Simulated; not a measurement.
# Phonon-limited resistivity of VSe2 (P-3m1)

How good a conductor is VSe2 (P-3m1) when only phonons scatter, and how much computing does the answer need?

Program: an electronic-structure code. Level of theory: DFT PBEsol, scalar-relativistic, plane waves, PAW. Results are calculated unless marked as measured.

**Measured values to reproduce.**

For VSe2, 1T trigonal (single crystal grown by chemical vapour transport, 300 K), “Two Phonon Interactions and Charge Density Wave in Single Crystalline VSe2 Probed by Raman Spectroscopy” (2019, arxiv:1912.05802) gives, by micro-Raman, 532 nm: Raman mode (A1g, undistorted phase) about 206 cm⁻¹ [slight V self-intercalation].

“Signatures of the Kondo effect in VSe2” (2017, pmc:5591204) reports for VSe2, by relaxation calorimetry (several co-aligned crystals with interlayer V ions; possible Kondo enhancement): Sommerfeld coefficient γ (from high-temperature part of zero-field C/T versus T^2 below 10 K) 28.3 ± 0.2 mJ/(mol K²).

## (1) The structure

The structure is trigonal, space group P-3m1 (No. 164). Conventional cell: a = 3.355 Å, b = 3.355 Å, c = 6.134 Å, α = 90.00°, β = 90.00°, γ = 120.00°. V has 6 Se at 2.47 Å nearest. Se has 3 V at 2.47 Å nearest. Farther neighbours and most contacts between anions are not listed.

## (2) Relaxation

The structure is brought to rest under this functional.

The input, input.yaml:

```yaml
crystal:
  lattice:
    - [3.355, 0.0, 0.0]
    - [-1.6775, 2.9055152297, 0.0]
    - [0.0, 0.0, 6.134]
  atoms:
    - { symbol: V, position: [0.0, 0.0, 0.0], spin: 0.59 }
    - { symbol: Se, position: [0.3333333333, 0.6666666667, 0.25] }
    - { symbol: Se, position: [0.6666666667, 0.3333333333, 0.75] }
kpoints:
  mp_grid: { grid: [12, 12, 6] }
hamiltonian:
  xc: pbesol
scf:
  occupations: { method: gaussian, width: 0.1 }
output:
  forces: true
  stress: true
  eigenvalues: true
  populations: true
magnetization:
  spin_polarized: true
relax:
  adjacent_minimum: "off"
  f_tol: 0.005
  max_steps: 80
  cell: { stress_tol: 0.05 }
```

Run with:

```bash
$ dft run input.yaml --threads 4 --pin off --max-ram 10240MiB --backend cpu --events-out ev --progress --plain --runs-dir out
```

Numbers of over 12 decimals in the logs are rounded to 6 here.

Log:

```text
Engine: dft, aarch64-unknown-linux-gnu
Pseudopotentials: kind: paw
Pseudopotential: V, paw, valence charge 13, recommended cutoff 420 eV (normal), V.paw
Pseudopotential: Se, paw, valence charge 16, recommended cutoff 420 eV (normal), Se.paw
Functional definition: PBEsol
  exchange = pbesol_x
  correlation = pbesol_c
Crystal: 3 atoms, lattice volume = 59.794 Å³
Basis set: ecut = 420 eV, 1185 PW (Γ), exchange–correlation on 48×48×90 points (8 copies of the dense FFT grid, shifted against one another)
Bands: 28, of which v1, the nominal top of the filled ones, is band 23 counted from 1 (22 counted from 0)
Symmetry: 12 space group operations
Space group: P-3m1 (ITA 164), of the structure as read, at distance tolerance 3.9e-5 Å
Magnetic group: BNS 164.85 (UNI 1315), of the structure as read, at distance tolerance 3.9e-5 Å
k-points: 100 of 864
Non-local potential: V, projectors of the file, l = 0: 3, l = 1: 2, l = 2: 3, l = 3: 1
Non-local potential: Se, projectors of the file, l = 0: 2, l = 1: 2, l = 2: 3, l = 3: 1
PAW form: soft (Blöchl's): semilocal exchange-correlation on the pseudo side does not see the compensation charge
PAW frozen core: V, regenerated for the run's functional, and the local potential with it (the file was generated under x = pbe(κ = 0.804, μ = 0.219515), c = pbe(β = 0.066725))
PAW frozen core: Se, regenerated for the run's functional, and the local potential with it (the file was generated under x = pbe(κ = 0.804, μ = 0.219515), c = pbe(β = 0.066725))
PAW one-centre angular grid: V, 590 points (default); XC on 64 Gauss nodes
PAW one-centre angular grid: Se, 590 points (default); XC on 64 Gauss nodes
Initial density: superposition of atomic densities (chi_scale 0.1, normalization cell, long waves kept (reshape's long-wave potential 0.07 eV rms))
Starting moments: Σ|m| = 0.59 μB on 1 of 3 sites
Initial wavefunctions: pseudopotential atomic-orbital guess
Functional: x = pbesol(κ = 0.804, μ = 0.123457), c = pbesol(β = 0.046)
SCF iter   1: F=—  HF=-13736.335482 eV  |F-HF|=—  |Δ(HF+E_count)|=         —  Δρ=2.50e-2 (↑2.42e-2 ↓2.50e-2)  dr2=5.39e0  dr2_m=6.09e-3  M=0.504 μB ∫|m|=0.613 μB  β_m=0.30  ethr=3.10e-3  ⟨swp⟩=5.6  Hψ=20409  notcnv=0
Mixer restart at iter 1: flushing history
preconditioner: auto → Kerker (q_TF=auto, 2.602 Å⁻¹)  [metal: Δε(μ)=0.004 eV  Ē_g=8.014 eV  σ=0.100 eV  W_gap=0.02  n_scr=22 (ndim 8)  ℏωp=19.8 eV  f_vac=0.018  D(μ)=2.00/eV (n_scr^D=22)]
spin=Collinear: Kerker preconditioning applied to the charge; magnetization (m = ρ↑ − ρ↓) channel mixes plain (no charge-response kernel on spin).
SCF iter   2: F=—  HF=-13736.425615 eV  |F-HF|=—  |Δ(HF+E_count)|=   9.01e-2  Δρ=2.07e-2 (↑2.00e-2 ↓2.07e-2)  dr2=4.19e0  dr2_m=3.34e-3  M=0.499 μB ∫|m|=0.618 μB  β_m=0.44  ethr=3.10e-3  ⟨swp⟩=2.0  Hψ=8070  notcnv=0  defer=170
SCF iter   3: F=—  HF=-13735.874588 eV  |F-HF|=—  |Δ(HF+E_count)|=   5.51e-1  Δρ=8.59e-3 (↑8.59e-3 ↓7.75e-3)  dr2=5.18e-1  dr2_m=2.49e-4  M=0.492 μB ∫|m|=0.632 μB  β_m=0.59  ethr=3.10e-3  ⟨swp⟩=3.0  Hψ=8542  notcnv=0  defer=170
SCF iter   4: F=—  HF=-13735.780488 eV  |F-HF|=—  |Δ(HF+E_count)|=   9.41e-2  Δρ=5.57e-3 (↑5.52e-3 ↓5.57e-3)  dr2=1.23e-1  dr2_m=3.30e-5  M=0.497 μB ∫|m|=0.640 μB  β_m=0.79  ethr=1.15e-3  ⟨swp⟩=2.0  Hψ=8422  notcnv=0  defer=186
SCF iter   5: F=—  HF=-13735.855399 eV  |F-HF|=—  |Δ(HF+E_count)|=         —  Δρ=1.81e-3 (↑1.81e-3 ↓1.79e-3)  dr2=2.31e-2  dr2_m=3.06e-4  M=0.511 μB ∫|m|=0.660 μB  β_m=0.79  ethr=2.74e-4  ⟨swp⟩=2.0  Hψ=8685  notcnv=0  defer=186
Mixer restart at iter 5: flushing history
SCF iter   6: F=—  HF=-13735.854870 eV  |F-HF|=—  |Δ(HF+E_count)|=   5.29e-4  Δρ=1.67e-3 (↑1.67e-3 ↓1.02e-3)  dr2=1.68e-2  dr2_m=2.28e-4  M=0.521 μB ∫|m|=0.675 μB  β_m=0.90  ethr=5.13e-5  ⟨swp⟩=2.0  Hψ=10536  notcnv=0  defer=186
SCF iter   7: F=—  HF=-13735.854058 eV  |F-HF|=—  |Δ(HF+E_count)|=   8.12e-4  Δρ=7.41e-4 (↑7.30e-4 ↓7.41e-4)  dr2=6.84e-3  dr2_m=1.93e-5  M=0.524 μB ∫|m|=0.682 μB  β_m=0.95  ethr=3.72e-5  ⟨swp⟩=2.6  Hψ=7465  notcnv=0  defer=186
SCF iter   8: F=—  HF=-13735.852674 eV  |F-HF|=—  |Δ(HF+E_count)|=   1.38e-3  Δρ=5.39e-4 (↑5.39e-4 ↓4.69e-4)  dr2=7.14e-4  dr2_m=1.17e-6  M=0.532 μB ∫|m|=0.695 μB  β_m=0.97  ethr=1.52e-5  ⟨swp⟩=2.0  Hψ=6882  notcnv=0  defer=188
SCF iter   9: F=—  HF=-13735.853262 eV  |F-HF|=—  |Δ(HF+E_count)|=   5.88e-4  Δρ=2.05e-4 (↑2.00e-4 ↓2.05e-4)  dr2=1.59e-4  dr2_m=5.48e-8  M=0.532 μB ∫|m|=0.696 μB  β_m=0.99  ethr=1.59e-6  ⟨swp⟩=2.0  Hψ=9851  notcnv=0  defer=188
SCF iter  10: F=—  HF=-13735.853216 eV  |F-HF|=—  |Δ(HF+E_count)|=   4.62e-5  Δρ=1.54e-4 (↑1.54e-4 ↓9.89e-5)  dr2=5.78e-5  dr2_m=4.91e-7  M=0.533 μB ∫|m|=0.698 μB  β_m=0.93  ethr=3.54e-7  ⟨swp⟩=2.0  Hψ=9909  notcnv=0  defer=189
SCF iter  11: F=—  HF=-13735.853217 eV  |F-HF|=—  |Δ(HF+E_count)|=   8.23e-7  Δρ=3.85e-5 (↑3.85e-5 ↓2.93e-5)  dr2=3.04e-6  dr2_m=1.96e-8  M=0.533 μB ∫|m|=0.698 μB  β_m=0.97  ethr=1.28e-7  ⟨swp⟩=2.0  Hψ=7368  notcnv=0  defer=189
SCF iter  12: F=—  HF=-13735.853218 eV  |F-HF|=—  |Δ(HF+E_count)|=   1.39e-6  Δρ=1.60e-5 (↑1.60e-5 ↓1.44e-5)  dr2=9.08e-7  dr2_m=5.88e-10  M=0.533 μB ∫|m|=0.698 μB  β_m=0.98  ethr=6.75e-9  ⟨swp⟩=2.0  Hψ=6991  notcnv=0  defer=189
SCF iter  13: F=—  HF=-13735.853218 eV  |F-HF|=—  |Δ(HF+E_count)|=   8.54e-8  Δρ=2.97e-6 (↑2.42e-6 ↓2.97e-6)  dr2=2.70e-8  dr2_m=6.57e-11  M=0.533 μB ∫|m|=0.698 μB  β_m=0.99  ethr=2.02e-9  ⟨swp⟩=2.0  Hψ=6726  notcnv=0  defer=189
SCF iter  14: F=-13735.853218 eV  HF=-13735.853218 eV  |F-HF|=3.55e-9  |Δ(HF+E_count)|=   6.17e-9  Δρ=1.20e-6 (↑1.20e-6 ↓8.31e-7)  dr2=4.18e-9  dr2_m=2.38e-11  M=0.533 μB ∫|m|=0.698 μB  ethr=6.00e-11  ⟨swp⟩=7.6  Hψ=21137  notcnv=0
SCF 1 converged in 14 iterations: F = -13735.853218 eV  dr2 = 4.18e-9
  greatest PAW one-centre occupation: 1.000 electrons in one spin orbital (limit 2), on the Se atom at site 2 (counted from 0), in its partial waves of l = 2
relax step   1: F+E_penalty+E_count = -13735.85321803 eV  Δ(F+E_penalty+E_count) = +0.000e0 eV  max|allowed force component| = 1.285e-1 eV/Å  Δτ_max = 0.0000 Å  P = -1.808 GPa  Ω = 59.794 Å³  (14 SCF iters, dr2 threshold 1.00e-7 eV, accepted)
Crystal: 3 atoms, lattice volume = 54.345 Å³
Basis set: ecut = 420 eV, 1077 PW (Γ), exchange–correlation on 48×48×90 points (8 copies of the dense FFT grid, shifted against one another)
Initial density: handed on by an earlier stage of this run
Starting moments: Σ|m| = 0.59 μB on 1 of 3 sites; this step starts from the density that it was given
Initial wavefunctions: those handed on with the density
[...]
SCF iter  16: F=-13735.883989 eV  HF=-13735.883989 eV  |F-HF|=3.64e-12  |Δ(HF+E_count)|=  5.46e-12  Δρ=2.56e-8 (↑2.56e-8 ↓2.40e-8)  dr2=2.16e-12  dr2_m=5.57e-16  M=0.318 μB ∫|m|=0.400 μB  ethr=1.00e-12  ⟨swp⟩=4.4  Hψ=22201  notcnv=0
SCF 3 converged in 16 iterations: F = -13735.883989 eV  dr2 = 2.16e-12
relax step   3: F+E_penalty+E_count = -13735.88398869 eV  Δ(F+E_penalty+E_count) = -3.077e-2 eV  max|allowed force component| = 1.227e-2 eV/Å  Δτ_max = 0.0294 Å  P = -0.362 GPa  Ω = 57.547 Å³  energy of the carried Pulay correction = +3.979e-4 eV  (16 SCF iters, accepted)
[...]
relax step   4: F+E_penalty+E_count = -13735.88474471 eV  Δ(F+E_penalty+E_count) = -7.560e-4 eV  max|allowed force component| = 4.272e-2 eV/Å  Δτ_max = 0.0012 Å  P = +0.348 GPa  Ω = 57.069 Å³  energy of the carried Pulay correction = +4.846e-4 eV  (10 SCF iters, dr2 threshold 3.00e-7 eV, accepted)
[...]
relax step   5: F+E_penalty+E_count = -13735.88493083 eV  Δ(F+E_penalty+E_count) = -1.861e-4 eV  max|allowed force component| = 3.913e-4 eV/Å  Δτ_max = 0.0005 Å  P = +0.016 GPa  Ω = 57.235 Å³  energy of the carried Pulay correction = +4.544e-4 eV  (10 SCF iters, dr2 threshold 3.00e-7 eV, accepted)
Initial wavefunctions: pseudopotential atomic-orbital guess (no wavefunctions were taken with the density)
iter 1 solved again at ethr=8.87e-8 eV; its pass at ethr=3.10e-3 eV (dr2=3.99e-5 eV) is discarded
SCF iter   1: F=—  HF=-13735.884511 eV  |F-HF|=—  |Δ(HF+E_count)|=         —  Δρ=2.25e-5 (↑2.22e-5 ↓2.25e-5)  dr2=2.90e-7  dr2_m=1.28e-9  M=0.282 μB ∫|m|=0.352 μB  β_m=0.65  ethr=8.87e-8  ⟨swp⟩=3.0  Hψ=34081  notcnv=0
preconditioner: auto → none  [metal: Δε(μ)=0.017 eV  Ē_g=8.052 eV  σ=0.100 eV  W_gap=0.09  n_scr=4 (ndim 8)  ℏωp=20.2 eV  f_vac=0.028  D(μ)=2.20/eV (n_scr^D=22)]
SCF iter   2: F=—  HF=-13735.884511 eV  |F-HF|=—  |Δ(HF+E_count)|=   3.94e-7  Δρ=1.02e-5 (↑1.02e-5 ↓1.02e-5)  dr2=3.02e-7  dr2_m=1.07e-10  M=0.282 μB ∫|m|=0.352 μB  β_m=0.43  ethr=6.45e-10  ⟨swp⟩=2.0  Hψ=10046  notcnv=0
SCF iter   3: F=—  HF=-13735.884511 eV  |F-HF|=—  |Δ(HF+E_count)|=   6.65e-8  Δρ=6.79e-6 (↑6.79e-6 ↓6.40e-6)  dr2=3.43e-8  dr2_m=8.47e-10  M=0.282 μB ∫|m|=0.352 μB  β_m=0.43  ethr=6.45e-10  ⟨swp⟩=3.0  Hψ=10179  notcnv=0
SCF iter   4: F=—  HF=-13735.884511 eV  |F-HF|=—  |Δ(HF+E_count)|=   1.85e-8  Δρ=3.00e-6 (↑2.88e-6 ↓3.00e-6)  dr2=3.57e-9  dr2_m=3.93e-11  M=0.282 μB ∫|m|=0.352 μB  β_m=0.48  ethr=7.61e-11  ⟨swp⟩=2.0  Hψ=6690  notcnv=0
SCF iter   5: F=—  HF=-13735.884511 eV  |F-HF|=—  |Δ(HF+E_count)|=   2.18e-8  Δρ=1.12e-6 (↑9.63e-7 ↓1.12e-6)  dr2=2.12e-9  dr2_m=1.81e-11  M=0.282 μB ∫|m|=0.352 μB  β_m=0.74  ethr=7.93e-12  ⟨swp⟩=2.0  Hψ=10143  notcnv=0
SCF iter   6: F=—  HF=-13735.884511 eV  |F-HF|=—  |Δ(HF+E_count)|=   1.34e-8  Δρ=3.93e-7 (↑1.76e-7 ↓3.93e-7)  dr2=5.70e-10  dr2_m=1.63e-11  M=0.282 μB ∫|m|=0.352 μB  β_m=0.83  ethr=4.72e-12  ⟨swp⟩=2.1  Hψ=10169  notcnv=0
SCF iter   7: F=—  HF=-13735.884511 eV  |F-HF|=—  |Δ(HF+E_count)|=   1.00e-9  Δρ=2.82e-7 (↑1.45e-7 ↓2.82e-7)  dr2=1.07e-10  dr2_m=2.99e-12  M=0.282 μB ∫|m|=0.352 μB  β_m=0.71  ethr=1.27e-12  ⟨swp⟩=2.0  Hψ=7025  notcnv=0
SCF iter   8: F=—  HF=-13735.884511 eV  |F-HF|=—  |Δ(HF+E_count)|=  1.06e-10  Δρ=2.11e-7 (↑2.11e-7 ↓9.00e-8)  dr2=1.44e-11  dr2_m=1.17e-11  M=0.282 μB ∫|m|=0.352 μB  β_m=0.86  ethr=1.00e-12  ⟨swp⟩=2.0  Hψ=8894  notcnv=0
SCF iter   9: F=—  HF=-13735.884511 eV  |F-HF|=—  |Δ(HF+E_count)|=  1.09e-11  Δρ=1.74e-7 (↑1.74e-7 ↓4.91e-8)  dr2=4.26e-11  dr2_m=2.48e-12  M=0.282 μB ∫|m|=0.352 μB  β_m=0.90  ethr=1.00e-12  ⟨swp⟩=1.3  Hψ=5668  notcnv=0
SCF iter  10: F=—  HF=-13735.884511 eV  |F-HF|=—  |Δ(HF+E_count)|=  2.91e-11  Δρ=5.23e-8 (↑5.23e-8 ↓9.91e-9)  dr2=2.96e-12  dr2_m=3.48e-13  M=0.282 μB ∫|m|=0.352 μB  β_m=0.87  ethr=1.00e-12  ⟨swp⟩=1.7  Hψ=5767  notcnv=0
SCF iter  11: F=-13735.884511 eV  HF=-13735.884511 eV  |F-HF|=0.00e0  |Δ(HF+E_count)|=    0.00e0  Δρ=1.98e-8 (↑1.71e-8 ↓1.98e-8)  dr2=1.56e-12  dr2_m=1.43e-15  M=0.282 μB ∫|m|=0.352 μB  ethr=1.00e-12  ⟨swp⟩=3.8  Hψ=20986  notcnv=0
SCF 6 converged in 11 iterations: F = -13735.884511 eV  dr2 = 1.56e-12
relax step   6: F+E_penalty+E_count = -13735.88451086 eV  Δ(F+E_penalty+E_count) = +4.200e-4 eV  max|allowed force component| = 5.771e-4 eV/Å  Δτ_max = 0.0000 Å  P = +0.015 GPa  Ω = 57.235 Å³  stress off target by 4.84e-2 GPa  SCF on the basis re-selected at this cell (its energy is not comparable with the rows above)  (11 SCF iters)
basis re-selected at this cell: Δ(F+E_penalty+E_count) = +4.200e-4 eV, ΔP = -0.001 GPa vs the last step (what re-selecting the basis moved, of the pressure what is left beyond the Pulay correction that the steps carried, after the strain that the cell walked since its last selection, with what the two solves' SCF thresholds leave and, on support functions, any second-order correction that the steps lacked; it is no m [...]
SCF converged after 11 iterations
Magnetization: 0.2823 μB (22.6412 up, 22.3588 down)
Absolute magnetization: 0.3508 μB (∫|ρ↑−ρ↓|, with the PAW one-centre terms)
Spin contamination: 0.0042 ħ² per cell (⟨S²⟩ above its minimum at these occupations)
Per-site moments (μB) at R_I (Å): [(0.258906, 1.014067), (-0.00980971, 1.014067), (-0.00980971, 1.014067)]
Free energy (F): -13735.884511 eV
Harris-Foulkes:  -13735.884511 eV  (|F-HF|=0.00e0)
Internal energy: -13735.873517 eV  (E = F + TS)
E sigma→0 (E₀):  -13735.879014 eV
Entropy (-TS):   -0.010993 eV (-3.664 meV/atom)
Fermi energy:    11.424388 eV
--- Per-component energies (eV) ---
  E_band       = -891.289484
  E_kinetic    = 574.753064
  E_local      = -5878.625475  (includes V_loc(G=0)·N_el)
  E_nonlocal   = -1229.036399
  E_hartree    = 2882.991610
  E_xc         = -337.246768
  E_vxc        = -362.495297  (∫ρ·V_xc dr)
  E_paw        = -4822.136034  (= ΣΔE_a)
  E_vpaw       = 238.132354  (= ΣTr[D̂ρ^β])
  E_aug_tail   = -0.000914  (compensation charges beyond the density's cutoff)
  E_ewald      = -4928.739183
  E_core_change = 2.166580  (= ΣΔE_core)
  E_smearing   = -0.010993  (= −TS)
  E_closure    = -0.000000  (closes the sum)
  Σ components = -13735.884511   (vs F -13735.884511, Δ=0.00e0)
--- Forces (eV/Å), atoms counted from 1 ---
  atom   1  V      0.00000000    -0.00000000     0.00000000
  atom   2  Se    -0.00000000     0.00000000     0.00057715
  atom   3  Se     0.00000000    -0.00000000    -0.00057715
  max |Σ_I F_I| component: 1.16e-18 eV/Å
--- Stress (GPa, compression-positive) ---
       -0.000964      -0.000000      -0.000000
       -0.000000      -0.000964       0.000000
       -0.000000       0.000000       0.048370
  P = ⅓ Tr σ = 0.0155 GPa (0.155 kbar)
--- Band table (eV; the first three rows and the last of 200) ---
  k-point 0 ↑: bands = [... 19 lower, 10.9213, 10.9748, 11.2253, 11.2253, 12.5299, 12.5299, 14.7698, 14.7698, ... 1 higher]
  k-point 1 ↑: bands = [... 19 lower, 9.9555, 11.2235, 11.2235, 11.5290, 12.4814, 12.4814, 14.8384, 14.8384, ... 1 higher]
  k-point 2 ↑: bands = [... 19 lower, 9.1131, 11.2201, 11.2201, 11.7763, 12.3903, 12.3903, 14.9710, 14.9710, ... 1 higher]
  k-point 99 ↓: bands = [... 19 lower, 7.5600, 8.7908, 8.7908, 12.2160, 12.2160, 12.4557, 14.5471, 14.5471, ... 1 higher]
--- Relaxed structure (5 steps of the walk, 4 accepted, 1 SCFs on fresh bases) ---
  F+E_penalty+E_count = -13735.88451086 eV   max|allowed force component| = 5.771e-4 eV/Å   (the final SCF, on the basis selected at the relaxed cell)
  cell:  # Å, volume = 57.2350 Å³
    - [3.277611, 0, 0]
    - [-1.638805, 2.838494, -2.164678838020681e-18]
    - [0, -4.5699777639083936e-18, 6.152004]
  atoms:
    - { symbol: V, position: [0, 0, 0] }
    - { symbol: Se, position: [0.333333, 0.666667, 0.255079] }
    - { symbol: Se, position: [0.666667, 0.333333, 0.744921] }
--- Löwdin populations: 3 sites ---
  site symbol       q [e]    m [muB]
     0      V     12.4406     0.3170
     1     Se     16.1820    -0.0188
     2     Se     16.1820    -0.0188
  spilling = 0.004341 (of n_electrons = 45.000000)
```

Elapsed: 33 s, on 4 threads of Arm Neoverse V2, shared host; peak memory 0.55 GiB; 2.1 min of CPU time.

Step by step:

```csv
step,energy less that of the first step (eV),largest force component (eV/Å),pressure (GPa),volume (Å³)
1,0.0000,0.1285,-1.81,59.79
2,0.0160,0.5413,0.64,54.35
3,-0.0308,0.0123,-0.36,57.55
4,-0.0315,0.0427,0.35,57.07
5,-0.0317,0.0004,0.02,57.24
6*,-0.0313,0.0006,0.02,57.24
```

Relaxation steps marked * repeat the geometry before them on a plane-wave basis chosen anew for their cell, so energy and pressure can jump there. Relaxation step 2 was tried and not accepted.

Forces are held to the 12 operations that the run works with; a distortion that breaks them can't arise in this run.

```csv
"conventional cell, symmetrised",before,after,change
a (Å),3.355,3.278,-2.3 %
b (Å),3.355,3.278,-2.3 %
c (Å),6.134,6.152,+0.3 %
volume (Å³/atom),19.93,19.08,-4.3 %
```

The atoms that moved most (Å, as changes of fractional coordinates times the final cell):

```csv
atom,dx,dy,dz,length
Se2,0.000,0.000,0.031,0.031
Se3,0.000,0.000,-0.031,0.031
```

Final coordinates:

```xyz
3
Lattice="3.2776 0.0000 0.0000 -1.6388 2.8385 0.0000 0.0000 0.0000 6.1520" Properties=species:S:1:pos:R:3 pbc="T T T"
V     0.0000    0.0000    0.0000
Se    0.0000    1.8923    1.5692
Se    1.6388    0.9462    4.5828
```

Numbers from this step:

```
magnetization          : 0.2823 μB
absolute magnetization : 0.3508 μB
site moments           : 0.2589, -0.009810, -0.009810 μB
pressure               : 0.01548 GPa
volume per atom        : 19.08 Å³
metallic on mesh       : yes
gap on the k-mesh      : 0 eV
```

The largest force is now 5.8e-4 eV/Å and the largest stress component 0.048 GPa.

## (3) Tight relaxation

Residual forces and stress shift phonon frequencies, so the cell is relaxed again, with tight thresholds and the mesh and smearing of this input.

input.yaml, the sections that differ from step 2:

```yaml
crystal:
  lattice:
    - [3.27761083, 0.0, 0.0]
    - [-1.638805415, 2.8384942425, 0.0]
    - [0.0, 0.0, 6.1520037527]
  atoms:
    - { symbol: V, position: [0.0, 0.0, 0.0], spin: 0.28 }
    - { symbol: Se, position: [0.3333333333, 0.6666666667, 0.2550793895] }
    - { symbol: Se, position: [0.6666666667, 0.3333333333, 0.7449206105] }
kpoints:
  mp_grid: { grid: [9, 9, 5] }
scf:
  occupations: { method: gaussian, width: 0.15 }
relax:
  adjacent_minimum: "off"
  f_tol: 0.001
  max_steps: 60
  cell: { stress_tol: 0.01 }
# hamiltonian, output, magnetization: as in step 2
```

Log:

```text
[the first part of the log is left out]
  E_closure    = -0.000000  (closes the sum)
  Σ components = -13735.892408   (vs F -13735.892408, Δ=0.00e0)
--- Forces (eV/Å), atoms counted from 1 ---
  atom   1  V     -0.00000000    -0.00000000     0.00000000
  atom   2  Se     0.00000000    -0.00000000    -0.00020345
  atom   3  Se     0.00000000     0.00000000     0.00020345
  max |Σ_I F_I| component: 1.05e-30 eV/Å
--- Stress (GPa, compression-positive) ---
       -0.001296       0.000000       0.000000
[...]
--- Relaxed structure (4 steps of the walk, 3 accepted, 1 SCFs on fresh bases) ---
[...]
cell:  # Å, volume = 57.1042 Å³
    - [3.274372, 0.0, 0.0]
    - [-1.637186, 2.835689, 0]
    - [0.0, 0, 6.150090]
  atoms:
    - { symbol: V, position: [0, 0, 0.0] }
    - { symbol: Se, position: [0.333333, 0.666667, 0.255379] }
    - { symbol: Se, position: [0.666667, 0.333333, 0.744621] }
--- Löwdin populations: 3 sites ---
  site symbol       q [e]    m [muB]
     0      V     12.4447     0.0000
     1     Se     16.1797    -0.0000
     2     Se     16.1797    -0.0000
  spilling = 0.004355 (of n_electrons = 45.000000)
[key lines of the parts left out:]
P = ⅓ Tr σ = -0.0013 GPa (-0.013 kbar)
```

It took 15 s on 4 threads; peak memory 0.47 GiB.

Little changed from the start: no atom moved by 0.005 Å and no cell edge by 0.1 %.

This step gave:

| Property | Result |
| --- | --- |
| pressure | -0.001293 GPa |
| volume per atom | 19.03 Å³ |

The largest force is now 2.0e-4 eV/Å and the largest stress component 0.0013 GPa, small enough for phonons.

(Part 1 of 3 ends here.)

[Logs are printed without paths, hosts, clocks, repeated set-up lines and the standing remarks that a program may print on its own settings, such as how far it seeks lower states.]

[Hosts, paths, dates, database ids (printed as entryN), source tags and the programs' standing remarks are cut or masked in the printed files.]
